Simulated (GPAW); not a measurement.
Consider SnS (Fm-3m).

```xyz
2
Lattice="0.0000 2.9000 2.9000 2.9000 0.0000 2.9000 2.9000 2.9000 0.0000" Properties=species:S:1:pos:R:3 pbc="T T T"
Sn    2.9000    2.9000    2.9000
S     0.0000    0.0000    0.0000
```

Absorber: atom 2, with 6 Sn at 2.90 Å (octahedral, site symmetry m-3m). Method: GPAW, LDA, full core hole (charged cell), 8-atom cell with 5.8 Å between holes, 4×4×4 k points, dipole transitions, Gaussian full width 0.9 eV up to 4 eV, rising linearly to 3.5 eV at 25 eV.

Question: Where do the maxima of the S K edge fall?

Main maxima up to 24 eV above the zero (height): 2.7 eV (4.39), 11.7 eV (1.13) and 21.9 eV (1.17). A K edge sees empty p states on the absorber. The total-energy difference plus the lowest empty eigenvalue puts the zero at 2473.49 eV. One term is added: -16.82 eV, since the hole is spin-paired here and a spin-polarised one costs that much less in the free atom (computed apart). The photon energy is then 2456.67 eV. The functional and the charged cell's background leave an error in such absolute values: in the free atom LDA prices this hole 9.1 eV below PBE (computed apart), and PBE is itself good to a few eV.

The S K spectrum (energy from the lowest empty level; intensity scaled to a mean of 1 over the first 20 eV):

| E (eV) | intensity |
| --- | --- |
| -2.0 | 0.00 |
| -1.4 | 0.00 |
| -0.8 | 0.00 |
| -0.2 | 0.10 |
| 0.4 | 0.39 |
| 1.0 | 0.77 |
| 1.6 | 1.50 |
| 2.2 | 3.38 |
| 2.8 | 4.37 |
| 3.4 | 2.60 |
| 4.0 | 1.06 |
| 4.6 | 0.47 |
| 5.2 | 0.14 |
| 5.8 | 0.09 |
| 6.4 | 0.07 |
| 7.0 | 0.16 |
| 7.6 | 0.28 |
| 8.2 | 0.24 |
| 8.8 | 0.24 |
| 9.4 | 0.40 |
| 10.0 | 0.63 |
| 10.6 | 0.87 |
| 11.2 | 1.07 |
| 11.8 | 1.13 |
| 12.4 | 1.09 |
| 13.0 | 1.07 |
| 13.6 | 1.06 |
| 14.2 | 0.99 |
| 14.8 | 0.91 |
| 15.4 | 0.89 |
| 16.0 | 0.93 |
| 16.6 | 0.96 |
| 17.2 | 1.01 |
| 17.8 | 1.07 |
| 18.4 | 1.10 |
| 19.0 | 1.07 |
| 19.6 | 1.03 |
| 20.2 | 1.04 |
| 20.8 | 1.10 |
| 21.4 | 1.15 |
| 22.0 | 1.17 |
| 22.6 | 1.14 |
| 23.2 | 1.09 |
| 23.8 | 1.03 |
| 24.4 | 0.96 |
| 25.0 | 0.91 |
| 25.6 | 0.87 |
| 26.2 | 0.87 |
| 26.8 | 0.89 |
| 27.4 | 0.92 |
| 28.0 | 0.94 |
| 28.6 | 0.96 |
| 29.2 | 0.95 |
| 29.8 | 0.91 |
| 30.4 | 0.86 |
| 31.0 | 0.79 |

The holes are only 5.8 Å apart, so the shape is probably not converged with cell size; no larger cell was run here. The mesh is coarse (0.27 Å⁻¹ between points), so small maxima may be mesh ripples. Lifetime broadening is put in by hand, and intensities beyond about 20 eV depend on it and on the partial waves. The structure is a published determination, not relaxed.

Wall times of the underlying runs (GPAW, LDA, SnS, cutoff 430 eV), all on 4 MPI ranks of Arm Neoverse V1, shared host:

| run | atoms | k-mesh | spectrum's k-mesh | empty bands | core hole | wall time |
| --- | --- | --- | --- | --- | --- | --- |
| SCF | 2 | 7×7×7 | – | – | – | 3.5 s |
| core-level spectrum | 8 | 3×3×3 | 4×4×4 | 119 | FCH | 41 s |

[Banner, clock and machine lines of the logs are left out without a mark of their own.]

[Logs are printed without paths, hosts, clocks, repeated set-up lines and the standing remarks that a program may print on its own settings, such as how far it seeks lower states.]

[Hosts, paths, dates, database ids (printed as entryN), source tags and the programs' standing remarks are cut or masked in the printed files.]

[Lists of maxima count a maximum above −3 eV only where it reaches 4 % of the highest in the window and stands out from its surroundings by 2 % of it (1.5 % where it reaches 55 %); shoulders and weaker maxima are passed over, and of the rest the first, up to two pre-edge ones and the few strongest are named.]
